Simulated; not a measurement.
## LiF (Fm-3m): K_Li, q = 0

One charge state (0) of a substitutional impurity in LiF (Fm-3m), run in a cell of 54 host atoms with 1 Li taken out and 1 K put in.

Calculated with an electronic-structure code; plane-wave PAW DFT, PBEsol; relaxation and single points of a defect supercell.

## (1) Set-up

The cell holds 54 atoms: 26 Li, 27 F and 1 K. Its edges and angles: a = 8.499 Å, b = 8.499 Å, c = 8.499 Å, α = 60.0°, β = 60.0°, γ = 60.0°. It derives from LiF (space group Fm-3m). Nearest the centre at fractional (0.667, 0.667, 0.333): K51 at 0.00 Å, F28 at 2.00 Å, F34 at 2.00 Å, F32 at 2.00 Å, F44 at 2.00 Å, F46 at 2.00 Å, F50 at 2.00 Å, Li13 at 2.83 Å.

Coordinates:

```xyz
54
Lattice="0.0000 6.0099 6.0099 6.0099 0.0000 6.0099 6.0099 6.0099 0.0000" Properties=species:S:1:pos:R:3 pbc="T T T"
Li    0.0000    0.0000    0.0000
F     2.0033    2.0033    2.0033
Li    2.0033    2.0033    0.0000
F     4.0066    4.0066    2.0033
Li    4.0066    4.0066    0.0000
F     6.0099    6.0099    2.0033
Li    2.0033    0.0000    2.0033
F     4.0066    2.0033    4.0066
Li    4.0066    2.0033    2.0033
F     6.0099    4.0066    4.0066
Li    6.0099    4.0066    2.0033
F     8.0132    6.0099    4.0066
Li    4.0066    0.0000    4.0066
F     6.0099    2.0033    6.0099
Li    6.0099    2.0033    4.0066
F     8.0132    4.0066    6.0099
Li    8.0132    4.0066    4.0066
F    10.0165    6.0099    6.0099
Li    0.0000    2.0033    2.0033
F     2.0033    4.0066    4.0066
Li    2.0033    4.0066    2.0033
F     4.0066    6.0099    4.0066
Li    4.0066    6.0099    2.0033
F     6.0099    8.0132    4.0066
Li    2.0033    2.0033    4.0066
F     4.0066    4.0066    6.0099
Li    4.0066    4.0066    4.0066
F     6.0099    6.0099    6.0099
Li    6.0099    6.0099    4.0066
F     8.0132    8.0132    6.0099
Li    4.0066    2.0033    6.0099
F     6.0099    4.0066    8.0132
Li    6.0099    4.0066    6.0099
F     8.0132    6.0099    8.0132
Li    8.0132    6.0099    6.0099
F    10.0165    8.0132    8.0132
Li    0.0000    4.0066    4.0066
F     2.0033    6.0099    6.0099
Li    2.0033    6.0099    4.0066
F     4.0066    8.0132    6.0099
Li    4.0066    8.0132    4.0066
F     6.0099   10.0165    6.0099
Li    2.0033    4.0066    6.0099
F     4.0066    6.0099    8.0132
Li    4.0066    6.0099    6.0099
F     6.0099    8.0132    8.0132
Li    6.0099    8.0132    6.0099
F     8.0132   10.0165    8.0132
Li    4.0066    4.0066    8.0132
F     6.0099    6.0099   10.0165
K     6.0099    6.0099    8.0132
F     8.0132    8.0132   10.0165
Li    8.0132    8.0132    8.0132
F    10.0165   10.0165   10.0165
```

Screening for the image-charge correction: ε∞ = 2.09, ε0 = 9.46, from a response run on this crystal (DFPT, PBEsol) at that run's own cell.

The cell's shortest repeat is 8.5 Å.

## (2) Relaxing the atoms, PBEsol

Random displacements of about 0.05 Å break the site symmetry at the start, so that the relaxation can reach a distorted minimum if there is one. Forces are taken at one point at (¼, ¼, ¼).

File q0.relax/input.yaml:

```yaml
crystal:
  lattice:
    - [0.0, 2.00329385, 2.00329385]
    - [2.00329385, 0.0, 2.00329385]
    - [2.00329385, 2.00329385, 0.0]
  atoms:
    - { symbol: Li, position: [0.0, 0.0, 0.0] }
    - { symbol: F, position: [0.5, 0.5, 0.5] }
  supercell: [3, 3, 3]
  defects: [{ substitution: { at: 50, symbol: K } }]
basis:
  ecutwfc: 420
  xc_grid: 2
hamiltonian:
  xc: pbesol
  pseudopotentials: { kind: paw, paw: { folder: soft_1 }, xc_functional: pbe }
kpoints:
  mp_grid: { grid: [1, 1, 1], shift: [0.25, 0.25, 0.25] }
scf:
  occupations: { method: fixed }
  max_iter: 60
output:
  forces: true
  charged_corrections: { epsilon: 2.09, static_epsilon: 9.46 }
relax:
  f_tol: 0.02
  max_steps: 80
  random_displacement: { amplitude: 0.05, seed: 445 }
checkpoint:
  write: "../q0.relax.run"
  compress: false
  write_wavefunctions: true
  write_every: 100000
```

Run with:

```sh
$ dft run input.yaml --threads 4 --pin off --max-ram 7536MiB --backend cpu --events-out ev --progress --plain --runs-dir out
```

Numbers of over 12 decimals in the logs are rounded to 6 here.

The program printed:

```text
[... repeated set-up lines and file paths are left out, and long positions are rounded to six places ...]
Engine: dft, aarch64-unknown-linux-gnu
Pseudopotentials: kind: paw
Pseudopotential: Li, paw, valence charge 3, recommended cutoff 420 eV (normal), soft_1/Li.paw
Pseudopotential: F, paw, valence charge 7, recommended cutoff 420 eV (normal), soft_1/F.paw
Pseudopotential: K, paw, valence charge 9, recommended cutoff 420 eV (normal), soft_1/K.paw
Functional definition: PBEsol
  exchange = pbesol_x
  correlation = pbesol_c
Crystal: 54 atoms, lattice volume = 434.138 Å³
Basis set: ecut = 420 eV, 8441 PW (Γ), exchange–correlation on 120×120×120 points (8 copies of the dense FFT grid, shifted against one another)
Bands: 192, of which v1, the nominal top of the filled ones, is band 138 counted from 1 (137 counted from 0)
Symmetry: 1 space group operations
k-points: 1
Non-local potential: Li, projectors of the file, l = 0: 3, l = 1: 2, l = 2: 1
Non-local potential: F, projectors of the file, l = 0: 2, l = 1: 2, l = 2: 1
Non-local potential: K, projectors of the file, l = 0: 3, l = 1: 2, l = 2: 2
PAW form: soft (Blöchl's): semilocal exchange-correlation on the pseudo side does not see the compensation charge
PAW frozen core: F, regenerated for the run's functional, and the local potential with it (the file was generated under x = pbe(κ = 0.804, μ = 0.219515), c = pbe(β = 0.066725))
PAW frozen core: K, regenerated for the run's functional, and the local potential with it (the file was generated under x = pbe(κ = 0.804, μ = 0.219515), c = pbe(β = 0.066725))
PAW one-centre angular grid: Li, 110 points (default); XC on 64 Gauss nodes
PAW one-centre angular grid: F, 110 points (default); XC on 64 Gauss nodes
PAW one-centre angular grid: K, 110 points (default); XC on 64 Gauss nodes
Initial density: superposition of atomic densities (chi_scale 0.1, normalization cell, long waves kept (reshape's long-wave potential 0.18 eV rms))
Initial wavefunctions: pseudopotential atomic-orbital guess
Functional: x = pbesol(κ = 0.804, μ = 0.123457), c = pbesol(β = 0.046)
SCF iter   1: F=—  HF=-28487.398145 eV  |F-HF|=—  |Δ(HF+E_count)|=         —  Δρ=7.62e-2  dr2=2.40e1  ethr=3.10e-3  ⟨swp⟩=5.0  Hψ=617  notcnv=0  defer=50
preconditioner: auto → Resta (q_TF=auto, 2.530 Å⁻¹)  ε∞=2.8  [insulator: Δε(μ)=7.465 eV  Ē_g=19.582 eV  n_scr=112 (ndim 8)  ℏωp=26.6 eV  f_vac=0.000  ε∞_Penn≈2.8]
SCF iter   2: F=—  HF=-28483.430474 eV  |F-HF|=—  |Δ(HF+E_count)|=    3.97e0  Δρ=3.65e-2  dr2=4.98e0  ethr=3.10e-3  ⟨swp⟩=3.0  Hψ=322  notcnv=0  defer=52
SCF iter   3: F=—  HF=-28483.213078 eV  |F-HF|=—  |Δ(HF+E_count)|=   2.17e-1  Δρ=1.48e-2  dr2=7.32e-1  ethr=1.81e-3  ⟨swp⟩=2.0  Hψ=321  notcnv=0  defer=48
SCF iter   4: F=—  HF=-28483.142325 eV  |F-HF|=—  |Δ(HF+E_count)|=   7.08e-2  Δρ=3.62e-3  dr2=5.06e-2  ethr=2.65e-4  ⟨swp⟩=3.0  Hψ=315  notcnv=0  defer=52
SCF iter   5: F=—  HF=-28483.150993 eV  |F-HF|=—  |Δ(HF+E_count)|=   8.67e-3  Δρ=7.50e-4  dr2=1.65e-3  ethr=1.83e-5  ⟨swp⟩=3.0  Hψ=262  notcnv=0  defer=52
SCF iter   6: F=—  HF=-28483.152294 eV  |F-HF|=—  |Δ(HF+E_count)|=   1.30e-3  Δρ=5.34e-4  dr2=6.89e-4  ethr=5.99e-7  ⟨swp⟩=2.0  Hψ=306  notcnv=0  defer=52
SCF iter   7: F=—  HF=-28483.152118 eV  |F-HF|=—  |Δ(HF+E_count)|=   1.76e-4  Δρ=9.58e-5  dr2=2.67e-5  ethr=2.50e-7  ⟨swp⟩=2.0  Hψ=254  notcnv=0  defer=52
SCF iter   8: F=-28483.152121 eV  HF=-28483.152120 eV  |F-HF|=3.38e-7  |Δ(HF+E_count)|=   2.01e-6  Δρ=1.73e-5  dr2=1.23e-6  ethr=3.62e-9  ⟨swp⟩=4.0  Hψ=473  notcnv=0
SCF 1 converged in 8 iterations: F = -28483.152121 eV  dr2 = 1.23e-6
  greatest PAW one-centre occupation: 1.000 electrons in one spin orbital (limit 2), on the Li atom at site 8 (counted from 0), in its partial waves of l = 0
relax step   1: F+E_penalty+E_count = -28483.15212078 eV  Δ(F+E_penalty+E_count) = +0.000e0 eV  max|allowed force component| = 5.856e0 eV/Å  Δτ_max = 0.0000 Å  (8 SCF iters, dr2 threshold 1.00e-5 eV, accepted)
[... the SCF cycles and remarks between the steps are left out from here to the last step ...]
relax step   2: F+E_penalty+E_count = -28486.25211920 eV  Δ(F+E_penalty+E_count) = -3.100e0 eV  max|allowed force component| = 1.816e0 eV/Å  Δτ_max = 0.1786 Å  (6 SCF iters, dr2 threshold 1.00e-4 eV, accepted)
relax step   3: F+E_penalty+E_count = -28486.83246623 eV  Δ(F+E_penalty+E_count) = -5.803e-1 eV  max|allowed force component| = 1.836e-1 eV/Å  Δτ_max = 0.1378 Å  (6 SCF iters, dr2 threshold 1.00e-4 eV, accepted)
relax step   4: F+E_penalty+E_count = -28486.88580785 eV  Δ(F+E_penalty+E_count) = -5.334e-2 eV  max|allowed force component| = 9.860e-2 eV/Å  Δτ_max = 0.0480 Å  (6 SCF iters, dr2 threshold 2.11e-6 eV, accepted)
relax step   5: F+E_penalty+E_count = -28486.89133096 eV  Δ(F+E_penalty+E_count) = -5.523e-3 eV  max|allowed force component| = 2.268e-3 eV/Å  Δτ_max = 0.0098 Å  (5 SCF iters, dr2 threshold 6.08e-7 eV, accepted)
iter 1 solved again at ethr=1.32e-10 eV; its pass at ethr=3.10e-3 eV (dr2=3.65e-7 eV) is discarded
SCF iter   1: F=—  HF=-28486.891574 eV  |F-HF|=—  |Δ(HF+E_count)|=         —  Δρ=1.18e-5  dr2=3.66e-7  ethr=1.32e-10  ⟨swp⟩=1.0  Hψ=446  notcnv=0  defer=45
SCF iter   2: F=—  HF=-28486.891331 eV  |F-HF|=—  |Δ(HF+E_count)|=   2.43e-4  Δρ=6.52e-6  dr2=1.48e-7  ethr=1.32e-10  ⟨swp⟩=2.0  Hψ=285  notcnv=0  defer=45
SCF iter   3: F=-28486.891331 eV  HF=-28486.891331 eV  |F-HF|=3.92e-8  |Δ(HF+E_count)|=   1.24e-7  Δρ=5.16e-6  dr2=6.55e-8  ethr=3.62e-11  ⟨swp⟩=3.0  Hψ=472  notcnv=0
SCF 6 converged in 3 iterations: F = -28486.891331 eV  dr2 = 6.55e-8
relax step   6: F+E_penalty+E_count = -28486.89133098 eV  Δ(F+E_penalty+E_count) = -1.769e-8 eV  max|allowed force component| = 2.199e-3 eV/Å  Δτ_max = 0.0000 Å  (3 SCF iters, accepted)
NSCF: frozen V_eff on 1 k-points
the band table was solved once a step of the walk had ended and its energy, with any forces and stress, was formed, with the checks that follow a solve (920 applications of the Hamiltonian). They found nothing against the state; [...]
SCF converged after 3 iterations
Free energy (F): -28486.891331 eV
Harris-Foulkes:  -28486.891331 eV  (|F-HF|=3.92e-8)
Internal energy: -28486.891331 eV  (E = F + TS)
E sigma→0 (E₀):  -28486.891331 eV
Fermi energy:    1.561202 eV
--- Per-component energies (eV) ---
  E_band       = -3034.883649
  E_kinetic    = 6080.226647
  E_local      = -17604.627111  (includes V_loc(G=0)·N_el)
  E_nonlocal   = 1876.861218
  E_hartree    = 6098.534261
  E_xc         = -2448.003994
  E_vxc        = -3154.275701  (∫ρ·V_xc dr)
  E_paw        = -6706.834871  (= ΣΔE_a)
  E_vpaw       = -2430.156660  (= ΣTr[D̂ρ^β])
  E_aug_tail   = 0.026260  (compensation charges beyond the density's cutoff)
  E_ewald      = -15784.327578
  E_core_change = 1.253837  (= ΣΔE_core)
  E_smearing   = -0.000000  (= −TS)
  E_closure    = 0.000000  (closes the sum)
  Σ components = -28486.891331   (vs F -28486.891331, Δ=0.00e0)
--- Forces (eV/Å), atoms counted from 1 ---
  atom   1  Li     0.00024813     0.00009681    -0.00002084
  atom   2  F     -0.00030875     0.00037570    -0.00031290
  [... 25 atoms left out ...]
  atom  28  F     -0.00160765    -0.00063262    -0.00178456
  [... 3 atoms left out ...]
  atom  32  F     -0.00105322    -0.00154665     0.00035647
  [... 1 atom left out ...]
  atom  34  F      0.00215182    -0.00095952    -0.00112573
  atom  35  Li     0.00214505    -0.00010720    -0.00122705
  [... 8 atoms left out ...]
  atom  44  F     -0.00183099    -0.00088457     0.00028102
  [... 1 atom left out ...]
  atom  46  F     -0.00061288     0.00182916    -0.00051142
  atom  47  Li     0.00065170     0.00188042    -0.00179558
  [... 2 atoms left out ...]
  atom  50  F     -0.00010693    -0.00107327     0.00207874
  atom  51  K      0.00022450     0.00031362     0.00001718
  [... 1 atom left out ...]
  atom  53  Li     0.00181538     0.00204003     0.00036343
  [... 1 atom left out ...]
  max |Σ_I F_I| component: 9.31e-6 eV/Å
--- Band table (eV) ---
  k-point 0: bands = ["-38.8211", "-38.7996", "-38.7914", "-38.7913", [... 184 left out ...] "18.7521", "18.8198", "18.9207", "18.9210"]
--- Relaxed structure (6 steps of the walk, 6 accepted, 0 SCFs on fresh bases) ---
  F+E_penalty+E_count = -28486.89133098 eV   max|allowed force component| = 2.199e-3 eV/Å
  atoms:
    - { symbol: Li, position: [0.004686, 0.004872, -0.004919] }
    - { symbol: F, position: [0.166881, 0.167108, 0.166370] }
    [... 25 atoms left out ...]
    - { symbol: F, position: [0.478220, 0.478498, 0.521675] }
    [... 3 atoms left out ...]
    - { symbol: F, position: [0.478181, 0.855894, 0.144239] }
    [... 1 atom left out ...]
    - { symbol: F, position: [0.478307, 0.855705, 0.521437] }
    - { symbol: Li, position: [0.325497, 0.667036, 0.674255] }
    [... 8 atoms left out ...]
    - { symbol: F, position: [0.855672, 0.478394, 0.144232] }
    [... 1 atom left out ...]
    - { symbol: F, position: [0.855498, 0.478449, 0.521451] }
    - { symbol: Li, position: [0.666885, 0.325692, 0.674222] }
    [... 2 atoms left out ...]
    - { symbol: F, position: [0.855559, 0.855676, 0.144183] }
    - { symbol: K, position: [0.666885, 0.667085, 0.332767] }
    [... 1 atom left out ...]
    - { symbol: Li, position: [0.666867, 0.667078, 0.674157] }
    [... 1 atom left out ...]
```

Wall time 20 s (4 threads of Arm Neoverse V1, shared host); peak memory 0.81 GiB.

Step by step:

| step | energy less that of the first step (eV) | largest force component (eV/Å) |
| --- | --- | --- |
| 1 | 0.0000 | 5.8564 |
| 2 | -3.1000 | 1.8162 |
| 3 | -3.6803 | 0.1836 |
| 4 | -3.7337 | 0.0986 |
| 5 | -3.7392 | 0.0023 |
| 6 | -3.7392 | 0.0022 |

The atoms that moved most (Å, from the sites as typed, ahead of the random displacement, the mean shift of all atoms taken out):

| atom | dx | dy | dz | length |
| --- | --- | --- | --- | --- |
| F32 | 0.001 | -0.264 | 0.000 | 0.264 |
| F44 | -0.264 | 0.001 | 0.000 | 0.264 |
| F28 | 0.002 | 0.001 | -0.264 | 0.264 |
| F50 | 0.000 | 0.000 | 0.264 | 0.264 |
| F46 | 0.000 | 0.264 | 0.000 | 0.264 |
| F34 | 0.264 | 0.000 | 0.000 | 0.264 |
| Li37 | 0.000 | -0.049 | 0.049 | 0.069 |
| Li13 | -0.049 | 0.000 | 0.049 | 0.069 |

The largest force component ends at 0.0022 eV/Å, within the tolerance of 0.02 eV/Å. The energy fell by 3.74 eV, counted from the randomly displaced start.

Neighbours of K51 at the end:

| atom | distance (Å) |
| --- | --- |
| F44 | 2.267 |
| F32 | 2.267 |
| F28 | 2.267 |
| F50 | 2.267 |
| F34 | 2.267 |
| F46 | 2.268 |
| Li33 | 2.901 |
| Li49 | 2.901 |
| Li45 | 2.901 |
| Li39 | 2.901 |
| Li53 | 2.901 |
| Li15 | 2.901 |
| Li21 | 2.902 |
| Li13 | 2.902 |
| Li47 | 2.902 |
| Li37 | 2.902 |

(Continued in part 2 of 2.)

[Logs are printed without paths, hosts, clocks, repeated set-up lines and the standing remarks that a program may print on its own settings, such as how far it seeks lower states.]

[Hosts, paths, dates, database ids (printed as entryN), source tags and the programs' standing remarks are cut or masked in the printed files.]

[A defect's name tells the site on which it was built; relaxed atoms can leave that site.]

[For some hosts the program warned that the k-mesh of the response run may be too coarse for force constants and the static dielectric constant; such warnings are not shown here.]
